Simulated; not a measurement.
# V_O (site 1) in ZrO2 (P2_1/c), charge −1, part 2 of 2

Aim: the structure, spin and electronic states of V_O (site 1) in ZrO2 (P2_1/c) with charge −1. The model is a cell of 96 host atoms with 1 O taken out.

Plane-wave PAW DFT, r2SCAN; relaxation and single points of a defect supercell at fixed charge in a uniform background.

So far: The structure; Relaxation, r2SCAN.

**3. Single point**

Level of this step: plane-wave PAW DFT, r2SCAN; single point of a charged defect supercell on the structure relaxed with r2SCAN; PAW set soft_1.

Defect states can disperse in a cell of this size, so the energy is taken again at a 2×2×2 shifted mesh, on the relaxed structure. This run also reports how far each state near the gap is spread, and the spin density at the nuclei.

The sampling is now a 2×2×2 shifted mesh.

Contents of qm1_M1.point/input.yaml:

```yaml
crystal:
  checkpoint: "../qm1_M1.relax.run"
  host: checkpoint
total_charge: -1
basis:
  ecutwfc: 500
  xc_grid: 2
hamiltonian:
  xc: r2scan
  pseudopotentials: { kind: paw, paw: { folder: soft_1 } }
kpoints:
  mp_grid: { grid: [2, 2, 2], shift: [0.5, 0.5, 0.5] }
magnetization:
  spin_polarized: true
  initial_magnetization: 1
  spin_locking: { lock_magnetization: hard }
scf:
  occupations: { method: fermi_dirac, width: 0.01 }
  max_iter: 60
output:
  forces: true
  eigenvalues: true
  charged_corrections:
    epsilon: [[5.41, 0.0, 0.17], [0.0, 5.46, 0.0], [0.17, 0.0, 5.06]]
    static_epsilon: [[24.57, 0.0, 1.56], [0.0, 22.75, 0.0], [1.56, 0.0, 17.9]]
    defect_position: [0.465398, 0.416844, 0.577988]
  eigenstates: { localisation: true }
  populations: true
  efg: {}
  band_densities: [{ bands: [v1, v1] }, { bands: [c1, c1] }]
  write_density: true
  write_potential: true
  volumetric_format: npy
checkpoint:
  read: "../qm1_M1.relax.run"
  write: "../qm1_M1.point.run"
  compress: false
  write_wavefunctions: false
  write_every: 100000
```

Launch:

```bash
dft run input.yaml --threads 8 --pin off --max-ram 15073MiB --backend cpu --events-out ev --progress --plain --runs-dir out
```

Numbers of over 12 decimals in the logs are rounded to 6 here.

Log:

```text
[...]
crystal.checkpoint: the structure is that of <dir>, a `relax` run, at its step 13: its result, under r2scan at a charge of -1 e; 95 atoms read, 0 with a starting moment; crystal.structure_sha256 for this input is
Zr: output.efg is read without spin–orbit coupling, which moves field gradients at and beside such atoms by some per cent and up to a factor of two; PAW files take it under magnetization.noncollinear and magnetization.spin_orbit
[...]
Crystal: 95 atoms, lattice volume = 1132.759 Å³
Basis set: ecut = 500 eV, 28759 PW (Γ), exchange–correlation on 160×160×160 points (8 copies of the dense FFT grid, shifted against one another)
Bands: 477, of which v1, the nominal top of the filled ones, is band 382 counted from 1 (381 counted from 0)
Symmetry: 1 space group operations
[...]
k-points: 4 of 8 (time reversal used)
[...]
Stability of the state it starts from, as read at its close in the collinear treatment: not read, because the mixer in use, unlike msr1, does not test its closes by its own steps (another_mixer); its run was given moments
Starting moments: Σ|m| = 1 μB on 95 of 95 sites; this step starts from the density that it was given
[...]
SCF iter   8: F=-170237.621845 eV  HF=-170237.621845 eV  |F-HF|=4.07e-10  |Δ(HF+E_count)|=   1.02e-8  Δρ=7.71e-7 (↑7.33e-7 ↓7.71e-7)  dr2=2.56e-8  dr2_τ=2.17e-10  dr2_m=3.72e-10  M=1.000 μB ∫|m|=1.189 μB  ethr=9.55e-12  ⟨swp⟩=7.9  Hψ=19827  notcnv=0
SCF 1 converged in 8 iterations: F = -170237.621845 eV  dr2 = 2.56e-8
[...]
this state was not tested for a lower state beside it, because the mixer in use, unlike msr1, does not test its closes by its own steps (another_mixer; see scf.mixing.algorithm and scf.lower_state_search)
SCF converged after 8 iterations
Magnetization: 1.0000 μB (382.0000 up, 381.0000 down)
Absolute magnetization: 1.2044 μB (∫|ρ↑−ρ↓|, with the PAW one-centre terms)
[...]
Per-site moments (μB) at R_I (Å): [(-0.00241904, 0.842975), (0.00366695, 0.846762), (0.010711, 0.850018), [... 92 left out ...]
Free energy (F): -170237.621845 eV
[...]
Internal energy: -170237.621845 eV  (E = F + TS)
E sigma→0 (E₀):  -170237.621845 eV
Fermi energy:    14.013931 (↑ 14.019984, ↓ 13.582232) eV
[...]
--- Forces (eV/Å), atoms counted from 1 ---
  atom   1  Zr     0.00739901     0.00307721    -0.01324335
  atom   2  Zr    -0.00692458     0.00543905    -0.00711619
  [... 7 atoms left out ...]
  atom  10  O     -0.00848795     0.01060265     0.01375519
  atom  11  O     -0.00124782    -0.00211122     0.00695374
  [... 2 atoms left out ...]
  atom  14  Zr    -0.00253991    -0.01361124    -0.00751645
  [... 8 atoms left out ...]
  atom  23  O      0.00128482    -0.00201380    -0.00256845
  [... 41 atoms left out ...]
  atom  65  O      0.00653837     0.00194350    -0.00766357
  [... 1 atom left out ...]
  atom  67  O     -0.00312217     0.00130161    -0.00045504
  [... 8 atoms left out ...]
  atom  76  O     -0.00453721     0.00176946     0.00184862
  [... 10 atoms left out ...]
  atom  87  Zr     0.02203097     0.00510052     0.01104462
  [... 1 atom left out ...]
  atom  89  O     -0.00386609    -0.00135678     0.00083986
  [... 6 atoms left out ...]
  max |Σ_I F_I| component: 1.37e-3 eV/Å
--- PAW observables at the nuclei: V_zz in 10²¹ V/m², potentials from the cell's mean, atoms counted from 1 ---
  atom   1  Zr V_zz =    +7.054231   η = 0.8963   by run symmetry: allowed
            electrostatic potential = -5924.974525 V   contact ρ = 508395.005332 e/Å³   contact ρ_s (e/Å³): all electrons -0.065342, valence -0.075584
  [... 16 lines on atoms farther from the defect left out ...]
  atom  10  O  V_zz =    -1.473254   η = 0.9976   by run symmetry: allowed
[...]
atom  11  O  V_zz =    -1.071113   η = 0.6438   by run symmetry: allowed
[...]
atom  14  Zr V_zz =   +10.325535   η = 0.6799   by run symmetry: allowed
[...]
atom  23  O  V_zz =    -1.011414   η = 0.6649   by run symmetry: allowed
[...]
atom  65  O  V_zz =    -1.007699   η = 0.6435   by run symmetry: allowed
[...]
atom  67  O  V_zz =    +1.316266   η = 0.5426   by run symmetry: allowed
[...]
atom  76  O  V_zz =    +1.808579   η = 0.4388   by run symmetry: allowed
[...]
atom  87  Zr V_zz =    +9.149199   η = 0.9608   by run symmetry: allowed
[...]
atom  89  O  V_zz =    +0.828678   η = 0.1125   by run symmetry: allowed
[...]
F Makov-Payne    = n/a  (the rows are of the electrons' constant alone; dft place-levels tells what screens the charge)
[...]
--- Band table (eV; the first three rows and the last of 8) ---
[...]
[... further k-points left out ...]
--- Löwdin populations: 95 sites ---
  site symbol       q [e]    m [muB]
     0     Zr     10.7003     0.0062
     1     Zr     10.4632     0.0089
  [... 7 atoms left out ...]
     9      O      6.7224     0.0019
    10      O      6.6960     0.0081
  [... 2 atoms left out ...]
    13     Zr     10.8280     0.4758
  [... 8 atoms left out ...]
    22      O      6.6907    -0.0000
  [... 41 atoms left out ...]
    64      O      6.7017    -0.0017
  [... 1 atom left out ...]
    66      O      6.7541     0.0002
  [... 8 atoms left out ...]
    75      O      6.6886     0.0005
  [... 10 atoms left out ...]
    86     Zr     10.6908     0.0087
  [... 1 atom left out ...]
    88      O      6.7040     0.0010
  [... 6 atoms left out ...]
  spilling = 0.004283 (of n_electrons = 763.000000)
--- Band densities, each state counted as filled ---
  window                                       electrons  max residual (eV)  cut levels
  bands: [v1, v1]                    1.000000 + 1.000000             1.1e-4           0
  bands: [c1, c1]                    1.000000 + 1.000000             1.6e-4           0
```

Run time: 8.3 min. Hardware: 8 threads of Arm Neoverse V1, shared host; peak memory 11 GiB; 63 min of CPU time.

Under r2SCAN at a 2×2×2 shifted mesh the largest force component on this structure is 0.02 eV/Å.

From eigenstates.tsv, first k-point; energies on the run's zero. The participation number counts the atoms that a state is spread over, of 95; bands count from 0.

```csv
spin,band,energy (eV),occupation,participation,largest share on,share
down,375,9.517,1.00,41.0,O41,0.05
down,376,9.598,1.00,61.7,O70,0.03
down,377,9.629,1.00,37.4,O70,0.04
down,378,9.740,1.00,18.7,O35,0.09
down,379,9.860,1.00,19.8,O71,0.07
down,380,12.952,1.00,6.4,Zr87,0.25
down,381,14.232,0.00,62.4,Zr87,0.03
down,382,14.286,0.00,52.6,Zr14,0.05
down,383,14.403,0.00,52.4,Zr62,0.05
down,384,14.474,0.00,42.5,Zr87,0.08
down,385,14.550,0.00,51.0,Zr72,0.05
up,376,9.596,1.00,61.5,O70,0.03
up,377,9.625,1.00,37.0,O70,0.04
up,378,9.735,1.00,18.6,O35,0.09
up,379,9.858,1.00,19.7,O71,0.07
up,380,12.805,1.00,6.8,Zr14,0.24
up,381,13.814,1.00,8.2,Zr14,0.31
up,382,14.218,0.00,62.6,Zr25,0.03
up,383,14.344,0.00,60.9,Zr74,0.03
up,384,14.427,0.00,49.8,Zr87,0.06
up,385,14.515,0.00,53.3,Zr72,0.04
up,386,14.560,0.00,53.9,Zr49,0.04
```

Under r2SCAN at the first k-point of a 2×2×2 shifted mesh, the highest filled state is spin up, spread over 8 of 95 atoms, and the lowest empty one, 0.40 eV above it, is spin up, spread over 63 of 95 atoms.

Löwdin populations of the atoms near the centre, and their excess over far atoms of the same element, which can also hold differences between inequivalent host sites (the log counts sites from 0):

```csv
atom,distance from the centre (Å),electrons,excess
Zr14,1.95,10.828,0.368
Zr87,2.04,10.691,0.230
Zr1,2.16,10.700,0.240
O10,2.53,6.722,-0.008
O76,2.53,6.689,-0.042
O23,2.77,6.691,-0.039
O65,2.80,6.702,-0.028
O11,2.82,6.696,-0.034
```

The largest moments in the atoms' spheres: Zr14 0.17, Zr39 0.06, Zr13 0.02, O20 0.02, O44 0.01, Zr3 0.01 μB.

Isotropic hyperfine couplings from the contact spin densities (Fermi contact term with core polarisation, no dipolar part), the largest:

```csv
atom,isotope,distance from the centre (Å),contact spin density (e/Å³),A (MHz)
Zr39,91Zr,3.53,-0.384,23.7
Zr87,91Zr,2.04,-0.275,17.0
Zr13,91Zr,3.73,-0.176,10.9
O11,17O,2.82,0.118,-10.6
Zr14,91Zr,1.95,-0.161,10.0
Zr15,91Zr,5.21,0.135,-8.3
Zr63,91Zr,4.49,-0.0711,4.4
Zr1,91Zr,2.16,-0.0653,4.0
O21,17O,4.33,0.0427,-3.8
O32,17O,4.22,0.0407,-3.7
```

Spin density in the ab plane at fractional z = 0.578, through the centre, with atoms of Zr and O within 0.45 Å of it.

Ten even steps from '_' (-0.02 e/Å³) to '@' (0.10 e/Å³), each cell a mean:
```
..........................................................
..........................................................
..........................................................
..........................................................
..........................................................
..........................................................
..........................................................
..........................................................
..........................................................
..::::....::..............................................
..--++--::::............................__................
..--++--::::::--::::::....________........................
........::..::------::::..________::......................
........::....::::----::........::::::....................
................::----::::::::::::::......................
..................::..--====--::::........................
..................::--@@@@**==::::........................
..................::::++**==--::..........................
..................::::....::..............................
..................::::::..................................
..........................................................
..........................................................
..........................................................
......................................::::................
```
Columns run along a (10.3 Å), rows up along b (10.5 Å). Atoms in or near the plane, at fractional coordinates: Zr at (0.14, 0.02), Zr at (0.15, 0.52), O at (0.46, 0.92), Zr at (0.64, 0.02), O at (0.97, 0.41), Zr at (0.64, 0.52), O at (0.97, 0.92).

Valence density in the ab plane at fractional z = 0.578, through the centre, with atoms of Zr and O within 0.45 Å of it. It is the smooth field of the valence electrons, not physical close to the nuclei.

Ten steps, logarithmic in the rise over the least value, from '0' (0.0 e/Å³) to '9' (7.0 e/Å³), each cell a mean:
```
65677642111467755777531112577
85344333212589974344332213699
75211334323579863112343323689
42101234444456531001334344456
10000123466543210000223566532
10000012467642110000013577531
22100012455432221100123455422
33210124554212332111234543212
33222235653211233222345642112
22456544542101123565445542101
13688753321001125888643321011
34788863111111236888741111233
65678752111112235787531112467
85444433221222223444332213699
85211234322222211112343323689
53101234445432110001334444456
21000123467642100000123566532
10000012467642111000013577531
22100012345432222100123455422
33210124443212333211234543212
33222235653111233222345642112
23466544542101123566445542101
24788753321001125788643321011
34788852111133336888742111233
```
Columns run along a (10.3 Å), rows up along b (10.5 Å). Atoms in or near the plane, at fractional coordinates: Zr at (0.14, 0.02), Zr at (0.15, 0.52), O at (0.46, 0.92), Zr at (0.64, 0.02), O at (0.97, 0.41), Zr at (0.64, 0.52), O at (0.97, 0.92).

Electrostatic potential energy in the ab plane at fractional z = 0.578, through the centre, with atoms of Zr and O within 0.45 Å of it. With pseudopotentials it is smooth inside the atoms' cores, unlike the true potential.

Values in eV, 13 rows by 16 columns, each cell a mean:
```
 -3  -9 -20  -1  12  14   6 -20  -4 -10 -20   0  12  14   7 -19
  3  14  12  13  11   7   2 -15   4  14  12  13  11   8   3 -16
 16  16  16  13   2 -21 -11   9  16  16  16  13   2 -19 -11   9
 16  16  15  13   4 -11  -5  11  16  16  15  13   5 -11  -5  10
 15  11   7  11   7  10  13  15  14  10   8  11   6  10  13  15
 10 -17 -31 -11  11  15  16  15   7 -22 -31  -6  11  15  16  16
  4 -24 -38 -18  10  15  16  16   6 -29 -37 -12  11  15  14   4
 -8   7   1   8  12  13  14  16  14   5   1   9  13  13   2 -29
 13  16  15  13   6  -9  -3  12  16  16  15  14   7  -5  -1   2
 16  16  15  13   2 -22 -14   9  16  16  15  13   1 -23 -14   9
 15  15  13  13   9   6   8  14  15  15  13  13   8   3   7  13
 12  -3 -12   4   8  13  16  16  12  -3 -11   4   7  12  15  16
  5 -32 -40 -18  11  15  16  15   4 -32 -40 -17  11  15  16  15
```
Columns run along a (10.3 Å; values clipped at the 3rd and 97th percentile), rows up along b (10.5 Å). Atoms in or near the plane, at fractional coordinates: Zr at (0.14, 0.02), Zr at (0.15, 0.52), O at (0.46, 0.92), Zr at (0.64, 0.02), O at (0.97, 0.41), Zr at (0.64, 0.52), O at (0.97, 0.92).

From the caveats of place-levels on the r2SCAN run of this state at a 2×2×2 shifted mesh, each cut to its opening words:

- charge −1 (1 μB): flagged: stability check not made

**4. Summary of results**

```json
{"charge": "−1", "total moment": "1.00 μB, locked in the input", "energy gained in the first finished relaxation of this state as set up": "1.91 eV, from the randomly displaced start", "largest displacement from the ideal sites": "0.11 Å", "atoms nearest to the centre": "Zr 1.95, Zr 2.04, Zr 2.16, O 2.53, O 2.53, O 2.77, O 2.80, O 2.82 Å", "highest filled state at the first k-point": "spin up, spread over 8 of 95 atoms", "lowest empty state at the first k-point": "0.40 eV above it, spin up, spread over 63 of 95 atoms", "largest contact hyperfine coupling": "24 MHz (91Zr, Zr39)"}
```

In words: At charge −1 the cell relaxes by 1.91 eV from its start (a figure that depends in part on that start) in its first finished relaxation; after the last one (r2SCAN) atoms stand up to 0.11 Å from the ideal sites; at the first k-point the highest filled state is spread over 8 of 95 atoms and the lowest empty one lies 0.40 eV above it. place-levels (r2SCAN) holds charge −1 at 1 μB, and puts (0/−1) at 4.22 eV above the valence top, with a gap of 4.16 eV. The energy fell by 1.906 eV from the randomly displaced start; against the sites as typed, Zr14 ends farthest off, by 0.11 Å, once the mean shift is taken out. Against a neutral run at the same places, place-levels reads the difference in charge as narrow (1.56 Å where it is widest against the cell, wide from 1.76 Å); the carrier so read can be that of either run. Keep in mind: r2SCAN makes the gap too small and tends to spread out bound carriers.

[Logs are printed without paths, hosts, clocks, repeated set-up lines and the standing remarks that a program may print on its own settings, such as how far it seeks lower states.]

[Hosts, paths, dates, database ids (printed as entryN), source tags and the programs' standing remarks are cut or masked in the printed files.]

[A defect's name tells the site on which it was built; relaxed atoms can leave that site.]

[For some hosts the program warned that the k-mesh of the response run may be too coarse for force constants and the static dielectric constant; such warnings are not shown here.]
